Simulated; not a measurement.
## Optical spectrum of GaP, level by level

How far do the settings move the optical read-outs of GaP?

Program: an electronic-structure code. Level of theory: DFT, PBE, plane-wave PAW, default files, scalar-relativistic, independent-particle optical response without local fields. Results are calculated unless marked as measured.

## Step 1: The starting structure

The structure is cubic, space group F-43m (No. 216). Conventional cell: a = 5.451 Å, b = 5.451 Å, c = 5.451 Å, α = 90.00°, β = 90.00°, γ = 90.00°. Nearest to Ga lie 4 P at 2.36 Å. Nearest to P lie 4 Ga at 2.36 Å. Farther neighbours are not listed.

## Step 2: Spectrum

With the density converged, the vertical transitions are summed over the zone.

The input, input.yaml:

```yaml
crystal:
  lattice:
    - [0.0, 2.72525, 2.72525]
    - [2.72525, 0.0, 2.72525]
    - [2.72525, 2.72525, 0.0]
  atoms:
    - { symbol: Ga, position: [0.0, 0.0, 0.0] }
    - { symbol: P, position: [0.75, 0.75, 0.75] }
kpoints:
  mp_grid: { grid: [7, 7, 7] }
scf:
  occupations: { method: fixed }
hamiltonian:
  xc: pbe
  pseudopotentials: { kind: paw }
output:
  optics:
    e_range: [0, 20]
    de: 0.05
    sigma: 0.1
    nscf_kmesh: { grid: [10, 10, 10] }
    bands: { spectra_wanted_up_to: 20 }
```

Started as:

```sh
> dft run input.yaml --threads 4 --pin off --max-ram 8192MiB --backend cpu --events-out ev --progress --plain --runs-dir out
```

Numbers of over 12 decimals in the logs are rounded to 6 here.

The program printed:

```text
[...]
Crystal: 2 atoms, lattice volume = 40.481 Å³
Basis set: ecut = 420 eV, 749 PW (Γ)
Bands: 13, of which v1, the nominal top of the filled ones, is band 9 counted from 1 (8 counted from 0)
[...]
Space group: F-43m (ITA 216), of the structure as read, at distance tolerance 3.4e-5 Å
k-points: 20 of 343 (time reversal used)
[...]
preconditioner: auto → none  [insulator: Δε(μ)=1.580 eV  Ē_g=15.508 eV  n_scr=14 (ndim 8)  ℏωp=24.8 eV  f_vac=0.011  ε∞_Penn≈3.5]
[...]
SCF 1 converged in 9 iterations: F = -4539.544212 eV  dr2 = 7.62e-12
[...]
SCF converged after 9 iterations
Free energy (F): -4539.544212 eV
[...]
Fermi energy:    7.087828 eV
[...]
(head of the table of spectra)
# eps_inf(xx yy zz) = 10.893423 10.893423 10.893423
# eps_inf_bands = all
# eps_inf_summed_bands(xx yy zz) = 10.846811 10.846811 10.846811
# eps_inf_completed(xx yy zz) = 10.893423 10.893423 10.893423
# k_sum = mesh_cells
# eps2_relative_error = 0.0027
# eps_inf_relative_error = 0.0037
# f_sum_n_eff(xx yy zz) = 8.716973 8.716973 8.716973 of n_electrons = 18.000000
# f_sum_n_eff_momentum_only(xx yy zz) = 8.952611 8.952611 8.952611
# n_bands = 30
# n_bands_set_by = photon_energy
# valid_up_to_ev = 29.195713
# evaluated_top_ev = 47.800000
# all_electron_strengths = true
# band_completion = completed
# lanczos_steps = 7
# wanted_up_to_ev = 20.000000
# change_inside_cells = 0.0002 (estimated)
```

Elapsed: 6.7 s, on 4 threads of Arm Neoverse V2, shared host; peak memory 0.57 GiB; 25 s of CPU time.

Read-outs, printed or worked out from the files:

| Property | Result |
| --- | --- |
| electronic dielectric constant ε∞, mean over x, y and z (by symmetry where fewer were run) | 10.89 |
| absorption onset, first axis (α over 10⁴ cm⁻¹, or the direct gap if that lies higher) | 1.905 eV |
| main peak of Im epsilon, first axis | 4.479 eV |
| centre of weight of the strongest loss peak in the window | 15.98 eV |
| photocurrent from vertical transitions in a film 500 nm thick on a perfect mirror (two passes), AM1.5G, no front reflection, all carriers collected | 16.68 mA/cm² |
| least direct gap on the mesh | 1.828 eV |
| bands summed | 30 |
| spectra valid up to | 29.20 eV |
| program's estimate of the k-sum error in Im epsilon | 0.27 % |
| electrons in the f-sum | 8.717 |

The Im ε, any direction has structure finer than the step of the table below, so its rows give means over 0.5 eV, whole bins alone (the curve runs from 0 to 20 eV). Peaks (eV: height): 4.50: 41.8.

Table of Im ε, any direction by photon energy; means over each step:

photon energy (eV), Im ε, any direction and a bar:
```
      1.5        0.0 
      2.0        0.6 #
      2.5        2.3 ##
      3.0       12.5 ############
      3.5       11.3 ###########
      4.0       17.7 #################
      4.5       31.2 ##############################
      5.0       14.8 ##############
      5.5       12.1 ############
      6.0       10.6 ##########
      6.5        6.6 ######
      7.0        4.6 ####
      7.5        3.4 ###
      8.0        2.6 ###
      8.5        2.6 ##
      9.0        2.2 ##
      9.5        1.6 ##
     10.0        1.5 #
     10.5        1.1 #
     11.0        0.9 #
     11.5        0.7 #
     12.0        0.6 #
     12.5        0.5 #
     13.0        0.4 
     13.5        0.4 
     14.0        0.3 
     14.5        0.3 
     15.0        0.2 
     15.5        0.2 
     16.0        0.2 
     16.5        0.2 
     17.0        0.2 
     17.5        0.2 
     18.0        0.2 
     18.5        0.2 
     19.0        0.3 
     19.5        0.2
```

## Step 3: Spin-orbit coupling

Does spin-orbit coupling matter here? It needs spinor wave functions, so it costs several times more.

This step: DFT, PBE, plane-wave PAW, default files, with spin-orbit coupling, independent-particle optical response without local fields.

Changes to input.yaml since step 2:

```diff
@@ -14,3 +14,6 @@
   xc: pbe
-  pseudopotentials: { kind: paw }
+  pseudopotentials: { kind: paw_fr }
+magnetization:
+  noncollinear: true
+  spin_orbit: true
 output:
```

The program printed:

```text
[...]
Crystal: 2 atoms, lattice volume = 40.481 Å³
Basis set: ecut = 420 eV, 749 PW (Γ)
Bands: 26, of which v1, the nominal top of the filled ones, is band 18 counted from 1 (17 counted from 0)
[...]
k-points: 20 of 343 (time reversal used)
[...]
SCF 1 converged in 9 iterations: F = -4539.628155 eV  dr2 = 1.89e-12
[...]
SCF converged after 9 iterations
Magnetization: |M| = 0.0000 μB,  M = (+0.0000, +0.0000, +0.0000) μB
[...]
Free energy (F): -4539.628155 eV
[...]
Fermi energy:    7.115325 eV
[...]
(head of the table of spectra)
# eps_inf(xx yy zz) = 10.894406 10.894406 10.894406
# eps_inf_bands = all
# eps_inf_summed_bands(xx yy zz) = 10.847793 10.847793 10.847793
# eps_inf_completed(xx yy zz) = 10.894406 10.894406 10.894406
# k_sum = mesh_cells
# eps2_relative_error = 0.0027
# eps_inf_relative_error = 0.0037
# f_sum_n_eff(xx yy zz) = 8.717307 8.717307 8.717307 of n_electrons = 18.000000
# f_sum_n_eff_momentum_only(xx yy zz) = 8.952691 8.952691 8.952691
# n_bands = 60
# n_bands_set_by = photon_energy
# valid_up_to_ev = 29.168336
# evaluated_top_ev = 48.000000
# all_electron_strengths = true
# band_completion = completed
# lanczos_steps = 7
# wanted_up_to_ev = 20.000000
# change_inside_cells = 0.0002 (estimated)
```

Wall time 42 s (4 threads); peak memory 1.1 GiB.

This step gave:

```
main peak of Im epsilon, first axis                                                                                                                 : 4.480 eV
centre of weight of the strongest loss peak in the window                                                                                           : 15.96 eV
photocurrent from vertical transitions in a film 500 nm thick on a perfect mirror (two passes), AM1.5G, no front reflection, all carriers collected : 16.93 mA/cm²
least direct gap on the mesh                                                                                                                        : 1.801 eV
bands summed                                                                                                                                        : 60
spectra valid up to                                                                                                                                 : 29.17 eV
```

The Im ε has structure finer than the step of the table below, so its rows give means over 0.5 eV, whole bins alone (the curve runs from 0 to 20 eV). Peaks (eV: height): base run 4.50: 41.8; spin-orbit coupling 4.50: 41.7.

The runs together. The Im ε by photon energy; means over each step:

| photon energy (eV) | base run | spin-orbit coupling |
| --- | --- | --- |
| 1.5 | 0.00272 | 0.00392 |
| 2.0 | 0.591 | 0.592 |
| 2.5 | 2.31 | 2.37 |
| 3.0 | 12.5 | 12.4 |
| 3.5 | 11.3 | 11.3 |
| 4.0 | 17.7 | 17.6 |
| 4.5 | 31.2 | 31.2 |
| 5.0 | 14.8 | 14.8 |
| 5.5 | 12.1 | 12.2 |
| 6.0 | 10.6 | 10.5 |
| 6.5 | 6.56 | 6.57 |
| 7.0 | 4.61 | 4.61 |
| 7.5 | 3.37 | 3.37 |
| 8.0 | 2.62 | 2.62 |
| 8.5 | 2.55 | 2.55 |
| 9.0 | 2.15 | 2.15 |
| 9.5 | 1.63 | 1.63 |
| 10.0 | 1.47 | 1.47 |
| 10.5 | 1.11 | 1.11 |
| 11.0 | 0.901 | 0.902 |
| 11.5 | 0.725 | 0.726 |
| 12.0 | 0.597 | 0.598 |
| 12.5 | 0.540 | 0.540 |
| 13.0 | 0.428 | 0.428 |
| 13.5 | 0.361 | 0.361 |
| 14.0 | 0.324 | 0.325 |
| 14.5 | 0.276 | 0.277 |
| 15.0 | 0.228 | 0.228 |
| 15.5 | 0.184 | 0.184 |
| 16.0 | 0.189 | 0.193 |
| 16.5 | 0.209 | 0.211 |
| 17.0 | 0.227 | 0.229 |
| 17.5 | 0.239 | 0.226 |
| 18.0 | 0.177 | 0.189 |
| 18.5 | 0.196 | 0.206 |
| 19.0 | 0.252 | 0.225 |
| 19.5 | 0.191 | 0.205 |

ε∞ stays at 10.9, the least direct gap goes from 1.83 to 1.80 eV, the onset hardly moves (1.905 to 1.905 eV) and the main peak stays at 4.48 eV, at 6.3 times the base run's time.

## Step 4: Static response with local fields, r2SCAN

Perturbation theory gives the static response with local fields and the functional's kernel, and it needs no empty bands.

This step: DFT, r2SCAN, plane-wave PAW, default files, scalar-relativistic, static field response by perturbation theory with local fields.

input.yaml, the sections that differ from step 3:

```yaml
hamiltonian:
  xc: r2scan
  pseudopotentials: { kind: paw }
dielectric: {}
# crystal, kpoints, scf: as in step 3
# magnetization: removed
# output: removed
```

The program printed:

```text
[...]
Crystal: 2 atoms, lattice volume = 40.481 Å³
Basis set: ecut = 500 eV, 965 PW (Γ), exchange–correlation on 120×120×120 points (64 copies of the dense FFT grid, shifted against one another)
Bands: 13, of which v1, the nominal top of the filled ones, is band 9 counted from 1 (8 counted from 0)
[...]
k-points: 64 of 343 (irreducible under 4 space group operations, time reversal used)
[...]
SCF 1 converged in 8 iterations: F = -4550.479722 eV  dr2 = 2.19e-11
[...]
DFPT response loops at Γ: preconditioner auto → none (the input reference at scf.mixing.eps_inf says where Resta's filter doesn't serve); β = 0.50; Broyden in place of MSR1
[...]
Bands: 10, of which v1, the nominal top of the filled ones, is band 9 counted from 1 (8 counted from 0)
k-points: 60 of 512 (irreducible under 6 space group operations, time reversal used)
[...]
SCF 1 converged in 4 iterations: F = -4550.482297 eV  dr2 = 1.42e-8
[...]
SCF converged after 8 iterations
Free energy (F): -4550.479722 eV
[...]
Fermi energy:    6.901215 eV
[...]
ε∞ (high-frequency dielectric tensor):
[...]
solved inside a basis spanned on kpoints, on 8×8×8 k-points, its susceptibility summed on 12×12×12: ε∞ is read to err by 2.8e-2, Z* by 1.4e-2 e (field_mesh: kpoints solves on kpoints); Z* is corrected for what the basis lacks
```

It took 20 s on 4 threads; peak memory 0.76 GiB.

This step gave:

```
electronic dielectric constant ε∞, mean over x, y and z (by symmetry where fewer were run) : 9.361
```

ε∞ with local fields:

```
9.36 0.00 0.00
0.00 9.36 0.00
0.00 0.00 9.36
```

Diagonal elements. Born, by row:

| atom | Z*xx (e) | Z*yy (e) | Z*zz (e) |
| --- | --- | --- | --- |
| Ga1 | 2.147 | 2.147 | 2.147 |
| P2 | -2.147 | -2.147 | -2.147 |

The ε∞ with local fields is isotropic, 9.36.

## Step 5: Norm-conserving files

Against step 2, at the same geometry, the potentials and the cutoff change.

Another family of potentials for the same physics.

This step: DFT, PBE, plane waves, norm-conserving files, scalar-relativistic, independent-particle optical response without local fields.

input.yaml, the sections that differ from step 4:

```yaml
hamiltonian:
  xc: pbe
  pseudopotentials: { kind: nc }
output:
  optics:
    e_range: [0, 20]
    de: 0.05
    sigma: 0.1
    nscf_kmesh: { grid: [10, 10, 10] }
    bands: { spectra_wanted_up_to: 20 }
# crystal, kpoints, scf: as in step 4
# dielectric: removed
```

The cutoff isn't typed and follows the default for these files.

The program printed:

```text
[...]
Crystal: 2 atoms, lattice volume = 40.481 Å³
Basis set: ecut = 1088.45545 eV, 3287 PW (Γ)
Bands: 13, of which v1, the nominal top of the filled ones, is band 9 counted from 1 (8 counted from 0)
[...]
k-points: 20 of 343 (time reversal used)
[...]
SCF 1 converged in 8 iterations: F = -2270.207802 eV  dr2 = 4.37e-9
[...]
SCF converged after 8 iterations
Free energy (F): -2270.207802 eV
[...]
Fermi energy:    7.614543 eV
[...]
(head of the table of spectra)
# eps_inf(xx yy zz) = 10.947560 10.947560 10.947560
# eps_inf_bands = all
# eps_inf_summed_bands(xx yy zz) = 10.879340 10.879340 10.879340
# eps_inf_completed(xx yy zz) = 10.947560 10.947560 10.947560
# k_sum = mesh_cells
# eps2_relative_error = 0.0029
# eps_inf_relative_error = 0.0037
# f_sum_n_eff(xx yy zz) = 9.425233 9.425233 9.425233 of n_electrons = 18.000000
# f_sum_n_eff_momentum_only(xx yy zz) = 9.174874 9.174874 9.174874
# n_bands = 30
# n_bands_set_by = photon_energy
# valid_up_to_ev = 29.241162
# evaluated_top_ev = 47.900000
# band_completion = completed
# lanczos_steps = 12
# wanted_up_to_ev = 20.000000
# change_inside_cells = 0.0003 (estimated)
```

Wall time 11 s (4 threads); peak memory 0.69 GiB.

Read-outs, printed or worked out from the files:

```
electronic dielectric constant ε∞, mean over x, y and z (by symmetry where fewer were run)                                                          : 10.95
absorption onset, first axis (α over 10⁴ cm⁻¹, or the direct gap if that lies higher)                                                               : 1.892 eV
main peak of Im epsilon, first axis                                                                                                                 : 4.478 eV
centre of weight of the strongest loss peak in the window                                                                                           : 15.58 eV
photocurrent from vertical transitions in a film 500 nm thick on a perfect mirror (two passes), AM1.5G, no front reflection, all carriers collected : 16.98 mA/cm²
least direct gap on the mesh                                                                                                                        : 1.816 eV
bands summed                                                                                                                                        : 30
spectra valid up to                                                                                                                                 : 29.24 eV
program's estimate of the k-sum error in Im epsilon                                                                                                 : 0.29 %
electrons in the f-sum                                                                                                                              : 9.425
```

The Im ε has structure finer than the step of the table below, so its rows give means over 1 eV, whole bins alone (the curve runs from 0 to 20 eV). Peaks (eV: height): base run 4.5: 41.8; norm-conserving files 4.5: 41.6.

The runs together. Im ε against photon energy; means over each step:

| photon energy (eV) | base run | norm-conserving files |
| --- | --- | --- |
| 1 | 0 | 0 |
| 2 | 0.645 | 0.666 |
| 3 | 9.91 | 9.94 |
| 4 | 19.8 | 19.8 |
| 5 | 17.8 | 17.7 |
| 6 | 10.1 | 10.1 |
| 7 | 4.71 | 4.72 |
| 8 | 2.70 | 2.71 |
| 9 | 2.17 | 2.19 |
| 10 | 1.42 | 1.43 |
| 11 | 0.905 | 0.912 |
| 12 | 0.611 | 0.616 |
| 13 | 0.437 | 0.442 |
| 14 | 0.323 | 0.328 |
| 15 | 0.225 | 0.228 |
| 16 | 0.191 | 0.194 |
| 17 | 0.232 | 0.266 |
| 18 | 0.192 | 0.229 |
| 19 | 0.226 | 0.322 |

ε∞ stays at 10.9, the least direct gap goes from 1.83 to 1.82 eV, the onset goes from 1.90 to 1.89 eV and the main peak stays at 4.48 eV, at 1.6 times the base run's time.

## Step 6: Cost and result

Missteps, static runs and runs along another axis are left out of this table.

Times are for 4 threads of Arm Neoverse V2, shared host. The series side by side:

| no. | run | centre of weight of the strongest loss peak in the window (eV) | least direct gap on the mesh (eV) | electronic dielectric constant ε∞, mean over x, y and z (by symmetry where fewer were run) | absorption onset, first axis (α over 10⁴ cm⁻¹, or the direct gap if that lies higher) (eV) | time | memory (GiB) |
| --- | --- | --- | --- | --- | --- | --- | --- |
| 1 | spectrum | 15.98 | 1.828 | 10.89 | 1.905 | 6.7 s | 0.57 |
| 2 | spin-orbit coupling | 15.96 | 1.801 | 10.89 | 1.905 | 42 s | 1.1 |
| 3 | norm-conserving files | 15.58 | 1.816 | 10.95 | 1.892 | 11 s | 0.69 |

## Step 7: Summary of results

* electronic dielectric constant ε∞, mean over x, y and z (by symmetry where fewer were run) (independent particles): 10.9
* absorption onset, first axis (α over 10⁴ cm⁻¹, or the direct gap if that lies higher): 1.90 eV
* main peak of Im epsilon, first axis: 4.48 eV
* centre of weight of the strongest loss peak in the window, first axis: 16.0 eV
* photocurrent from vertical transitions in a film 500 nm thick on a perfect mirror (two passes), AM1.5G, no front reflection, all carriers collected: 16.7 mA/cm²
* electronic dielectric constant ε∞, mean over x, y and z (by symmetry where fewer were run) (static response with local fields, r2SCAN): 9.36

ε∞ changes by under 1 % in “norm-conserving files” and “spin-orbit coupling”. The absorption coefficient passes 10⁴ cm⁻¹ at 1.90 eV, inside the visible range. In the base spectrum excitons and phonon-assisted transitions are missing, and so are local fields; PBE gaps are as a rule too small, which pulls the onset down and ε∞ up. In the base run ε includes the program's bounded estimate of what the bands above those summed add.

[Logs are printed without paths, hosts, clocks, repeated set-up lines and the standing remarks that a program may print on its own settings, such as how far it seeks lower states.]

[Hosts, paths, dates, database ids (printed as entryN), source tags and the programs' standing remarks are cut or masked in the printed files.]
